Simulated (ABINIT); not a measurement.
# Quasiparticle gap of KI (Cmcm) in ABINIT, part 2 of 2

Aim: the G0W0 gap of KI (Cmcm) on LDA, step by step.

ABINIT 10.8.3; LDA and many-body steps on it, plane waves. Known limits of the many-body steps: not at the basis limit; no spin-orbit coupling; coarse k mesh.

So far. Step 2 (Ground state): The gap is direct, at Γ. Step 3 (Empty states on the mesh, 3×3×1 mesh, 150 bands): On this mesh the gap is 3.387 eV.

## Step 4: Screening, 3×3×1 mesh, 138 bands, screening to 106.1 eV

The RPA dielectric matrix is built and inverted for each q.

This step: RPA screening on LDA, plane waves, norm-conserving pseudopotentials.

Contents of run.abi:

```
acell 3*1.0 Angstrom
rprim 
  2.512660000000 -4.255227000000 0.000000000000
  2.512660000000 4.255227000000 0.000000000000
  0.000000000000 0.000000000000 8.676589000000
ntypat 2
znucl 19 53
natom 4
typat 1 1 2 2
xred 
  0.500000000000 0.500000000000 0.500000000000
  0.500000000000 0.500000000000 0.000000000000
  0.840230000000 0.159770000000 0.250000000000
  0.159770000000 0.840230000000 0.750000000000
pp_dirpath "pseudos"
pseudos "K.upf, I.upf"
ecut 32
ngkpt 3 3 1
nshiftk 1
shiftk 0 0 0
kptopt 1
chksymbreak 0
istwfk *1
occopt 1
irdwfk 1
optdriver 3
nband 138
ecuteps 3.9
inclvkb 2
awtr 1
symchi 1
indata_prefix "in"
outdata_prefix "out"
tmpdata_prefix "tmp"
```

The run is started by

```sh
$ OMP_NUM_THREADS=1 mpirun -n 8 abinit run.abi > log
```

Numbers of over 12 decimals in the logs are rounded to 6 here.

Log:

```text
.Version 10.8.3 of ABINIT. v10.8.2 released Aug 2026.

 Symmetries : space group Cm c m (# 63); Bravais oC (1-face-center ortho.)
[... echo of the input left out ...]
== DATASET  1 ==================================================================
-   mpi_nproc: 8, omp_nthreads: 1 (-1 if OMP is not activated)

--- !DatasetInfo
iteration_state: {dtset: 1, }
dimensions: {natom: 4, nkpt: 4, mband: 138, nsppol: 1, nspinor: 1, nspden: 1, mpw: 10852, }
cutoff_energies: {ecut:  32.0, pawecutdg:  -1.0, }
electrons: {nelect:   3.20000000E+01, charge:   0.00000000E+00, occopt:   1.00000000E+00, tsmear:   1.00000000E-02, }

 SCREENING: Calculation of the susceptibility and dielectric matrices

 Based on a program developped by R.W. Godby, V. Olevano, G. Onida, and L. Reining.
 Incorporated in ABINIT by V. Olevano, G.-M. Rignanese, and M. Torrent.
.Using double precision arithmetic ; gwpc =  8

[... cell and pseudopotentials left out ...]
--------------------------------------------------------------------------------

 ==== K-mesh for the wavefunctions ====
 Number of points in the irreducible wedge :     4
[... list of points left out ...]
 Together with  8 symmetry operations and time-reversal symmetry
 yields     9 points in the full Brillouin Zone.

 ==== Q-mesh for the screening function ====
 Number of points in the irreducible wedge :     4
[... list of points left out ...]
 Together with  8 symmetry operations and time-reversal symmetry
 yields     9 points in the full Brillouin Zone.

 setmesh: FFT mesh size selected  =    30x   30x   60
          total number of points  =        54000

 vcoul_init : cutoff-mode = AUXILIARY_FUNCTION
 q-points for optical limit:   1
     1)      0.000010    0.000020    0.000030

- screening: taking advantage of time-reversal symmetry
- Maximum band index for partially occupied states nbvw = 16
- Remaining bands to be divided among processors   nbcw = 122
- Number of bands treated by each node ~15

 Number of electrons calculated from density =   32.0000; Expected =   32.0000
 average of density, n =  0.025557
 r_s =    2.1060
 omega_plasma =   15.4211 [eV]

 calculating chi0 at frequencies [eV] :
  1    0.000000E+00    0.000000E+00
  2    0.000000E+00    1.542107E+01

--------------------------------------------------------------------------------
  q-point number  1        q = ( 0.000000, 0.000000, 0.000000) [r.l.u.]
--------------------------------------------------------------------------------
[... chi0 elements left out ...]
 For q-point:  0.000010 0.000020 0.000030
  dielectric constant =   2.9172
  dielectric constant without local fields =   3.5519

  Average fulfillment of the sum rule on Im[epsilon] for q-point    1 :     74.30  [%]
[... wings left out ...]
  q-point number  2        q = ( 0.333333, 0.000000, 0.000000) [r.l.u.]
--------------------------------------------------------------------------------
[... chi0 elements left out ...]
  Average fulfillment of the sum rule on Im[epsilon] for q-point    2 :     78.36  [%]

 [... 2 further q-points ...]
```

Run time: 30 s. Hardware: 8 MPI ranks of Arm Neoverse N1, shared host; peak memory 1.9 GiB; 4 min of CPU time.

Numbers from this step:

```
ε∞ with local fields, on this mesh, along the program's q direction : 2.917
the same without local fields                                       : 3.552
plasma frequency                                                    : 15.42 eV
plane waves in the screening matrix                                 : 461
```

Local fields lower ε∞ by 18 %. On a Γ-centred mesh this coarse the value itself is usually too large, while a short band sum pulls it down.

## Step 5: Self-energy, 3×3×1 mesh, 138 bands, screening to 106.1 eV

The self-energy is evaluated for the states that the input lists, and the levels follow from it, in one-shot runs by the linearised quasiparticle equation.

This step: G0W0 on LDA, plane waves, norm-conserving pseudopotentials.

run.abi: that of step 4 with these lines changed.

```diff
@@ -25,8 +25,15 @@
 irdwfk 1
-optdriver 3
+optdriver 4
 nband 138
+gwcalctyp 0
+ecutsigx 32
+symsigma 1
+nkptgw 1
+kptgw 
+  0.0000000000 0.0000000000 0.0000000000
+bdgw 
+  15 18
 ecuteps 3.9
-inclvkb 2
-awtr 1
-symchi 1
+irdscr 1
+ppmodel 1
 indata_prefix "in"
```

Log:

```text
.Version 10.8.3 of ABINIT. v10.8.2 released Aug 2026.

 Symmetries : space group Cm c m (# 63); Bravais oC (1-face-center ortho.)
[... echo of the input left out ...]
== DATASET  1 ==================================================================
-   mpi_nproc: 8, omp_nthreads: 1 (-1 if OMP is not activated)

--- !DatasetInfo
iteration_state: {dtset: 1, }
dimensions: {natom: 4, nkpt: 4, mband: 138, nsppol: 1, nspinor: 1, nspden: 1, mpw: 10852, }
cutoff_energies: {ecut:  32.0, pawecutdg:  -1.0, }
electrons: {nelect:   3.20000000E+01, charge:   0.00000000E+00, occopt:   1.00000000E+00, tsmear:   1.00000000E-02, }

 SIGMA: Calculation of the GW corrections

 Based on a program developped by R.W. Godby, V. Olevano, G. Onida, and L. Reining.
 Incorporated in ABINIT by V. Olevano, G.-M. Rignanese, and M. Torrent.
.Using double precision arithmetic ; gwpc =  8

[... cell and pseudopotentials left out ...]
--------------------------------------------------------------------------------

 ==== K-mesh for the wavefunctions ====
 Number of points in the irreducible wedge :     4
[... list of points left out ...]
 Together with  8 symmetry operations and time-reversal symmetry
 yields     9 points in the full Brillouin Zone.

 ==== Q-mesh for screening function ====
 Number of points in the irreducible wedge :     4
[... list of points left out ...]
 Together with  8 symmetry operations and time-reversal symmetry
 yields     9 points in the full Brillouin Zone.

 vcoul_init : cutoff-mode = AUXILIARY_FUNCTION
 q-points for optical limit:   1
     1)      0.000010    0.000020    0.000030
 setmesh: FFT mesh size selected  =    45x   45x   90
          total number of points  =       182250

 Number of electrons calculated from density =   32.0000; Expected =   32.0000
 average of density, n =  0.025557
 r_s =    2.1060
 omega_plasma =   15.4211 [eV]

 === KS Band Gaps ===
  >>>> For spin  1
   Minimum direct gap =   3.3866 [eV], located at k-point      :   0.0000  0.0000  0.0000
   Fundamental gap    =   3.3866 [eV], Top of valence bands at :   0.0000  0.0000  0.0000
                                       Bottom of conduction at :   0.0000  0.0000  0.0000
 SIGMA fundamental parameters:
 PLASMON POLE MODEL  1
 number of plane-waves for SigmaX                10785
 number of plane-waves for SigmaC and W            461
 number of plane-waves for wavefunctions         10785
 number of bands                                   138
 number of independent spin polarizations            1
 number of spinorial components                      1
 number of k-points in IBZ                           4
 number of q-points in IBZ                           4
 number of symmetry operations                       8
 number of k-points in BZ                            9
 number of q-points in BZ                            9
 number of frequencies for dSigma/dE                 9
 frequency step for dSigma/dE [eV]                0.25
 number of omega for Sigma on real axis              0
 max omega for Sigma on real axis  [eV]           0.00
 zcut for avoiding poles [eV]                     0.10

 EPSILON^-1 parameters (SCR file):
 dimension of the eps^-1 matrix on file            461
 dimension of the eps^-1 matrix used               461
 number of plane-waves for wavefunctions         10785
 number of bands                                   138
 number of q-points in IBZ                           4
 number of frequencies                               2
 number of real frequencies                          1
 number of imag frequencies                          1

 matrix elements of self-energy operator (all in [eV])

 Perturbative Calculation

--- !SelfEnergy_ee
iteration_state: {dtset: 1, }
kpoint     : [   0.000,    0.000,    0.000, ]
spin       : 1
KS_gap     :    3.387
QP_gap     :    5.557
Delta_QP_KS:    2.170
data: !SigmaeeData |
     Band     E0 <VxcDFT>   SigX SigC(E0)      Z dSigC/dE  Sig(E)    E-E0       E
       15  -0.300 -11.028 -14.079   1.640   0.805  -0.242 -12.164  -1.136  -1.436
       16  -0.235 -11.039 -14.083   1.641   0.805  -0.242 -12.169  -1.130  -1.365
       17   3.152  -6.784  -2.828  -2.724   0.844  -0.184  -5.743   1.040   4.192
       18   4.942  -6.642  -2.781  -2.720   0.841  -0.189  -5.683   0.959   5.901

== END DATASET(S) ==============================================================
================================================================================

 -outvars: echo values of variables after computation  --------
           etotal      0.0000000000E+00
            nband         138
             nkpt           4
          spgroup          63
 [... the other variables as echoed above ...]

 Calculation completed.
```

Elapsed: 10 s, on 8 MPI ranks; peak memory 1.7 GiB.

This step gave:

| Item | Value |
| --- | --- |
| G0W0 gap on the points computed | 5.557 eV |
| starting gap on the mesh | 3.387 eV |
| k of the valence top | 0, 0, 0 |
| k of the conduction bottom | 0, 0, 0 |
| Z at the valence top | 0.805 |
| Z at the conduction bottom | 0.844 |
| least direct G0W0 gap on the computed points | 5.557 eV |

The gap on the mesh goes from 3.39 eV to 5.56 eV, a correction of +2.17 eV.

Limits: finite bands, cutoff and mesh; no spin-orbit coupling; coarse k mesh. v1 is the top filled band, c1 the lowest empty one. The levels before and after the correction (eV, zero at the valence-band top of each column):

|  | conduction bottom | valence top |
| --- | --- | --- |
| Kohn-Sham | 3.39 | 0.00 |
| G0W0 | 5.56 | 0.00 |

|  | level | energy (eV) |
| --- | --- | --- |
| Kohn-Sham | Γ v2 | -0.065 |
| Kohn-Sham | Γ v1 | 0.000 |
| Kohn-Sham | Γ c1 | 3.387 |
| Kohn-Sham | Γ c2 | 5.177 |
| G0W0 | Γ v2 | -0.071 |
| G0W0 | Γ v1 | 0.000 |
| G0W0 | Γ c1 | 5.557 |
| G0W0 | Γ c2 | 7.266 |

## Step 6: Where the time went

Times are wall times on 8 MPI ranks of Arm Neoverse N1, shared host, good to a factor of about two.

| step | time | share | memory (GiB) |
| --- | --- | --- | --- |
| ground state | 78 s | 36 % | 0.97 |
| empty states on the mesh | 1.7 min | 46 % | 0.77 |
| screening | 30 s | 14 % | 1.9 |
| self-energy | 10 s | 5 % | 1.7 |

## Step 7: What came out

```json
{"LDA gap": "3.39 eV, direct", "G0W0 gap on the mesh": "5.56 eV", "GW settings": "3×3×1 mesh, 138 bands, screening to 106.1 eV, Godby-Needs plasmon pole", "known limits": "not at the basis limit; no spin-orbit coupling; coarse k mesh"}
```

G0W0 moves the gap on the mesh from 3.39 eV to 5.56 eV (+2.17 eV), with Z of 0.81 and 0.84 at the edges. Local fields lower the RPA ε∞ on this mesh from 3.55 to 2.92; a Γ-centred mesh this coarse tends to raise both, most where the direct gap is narrow, while a short band sum lowers them. Only 1 of the mesh's irreducible points was corrected, so a valley elsewhere could overtake. Bands and cutoff are finite, so the gap is not at the basis limit. The miss can reach some tenths of an eV and take either sign; the mesh is an error of its own. In the G0W0 run levels were corrected at 1 k point alone, so a gap called «on the mesh» is the least over those, and an edge elsewhere would be missed. The 3×3×1 mesh is coarse for this cell, which bears on the long-range parts of exchange and screening. The many-body steps are scalar-relativistic: spin-orbit coupling is not in them.

[Paths, hosts, dates, memory and timing lines, banners, echoed tables and standing remarks are left out of the program output.]

[Logs are printed without paths, hosts, clocks, repeated set-up lines and the standing remarks that a program may print on its own settings, such as how far it seeks lower states.]

[Runs of the session that timed out or met a known fault of the program may be left out.]

[Hosts, paths, dates, database ids (printed as entryN), source tags and the programs' standing remarks are cut or masked in the printed files.]

[G0W0 gaps are taken among the corrected bands and points alone; a level outside them can change the order at an edge.]

[Where the unnamed code stands beside ABINIT at settings called matched, ABINIT's density can come from a denser mesh and the files from another edition; pairs whose starting gaps differed by over 0.03 eV were left out, so agreement reads better than it is.]
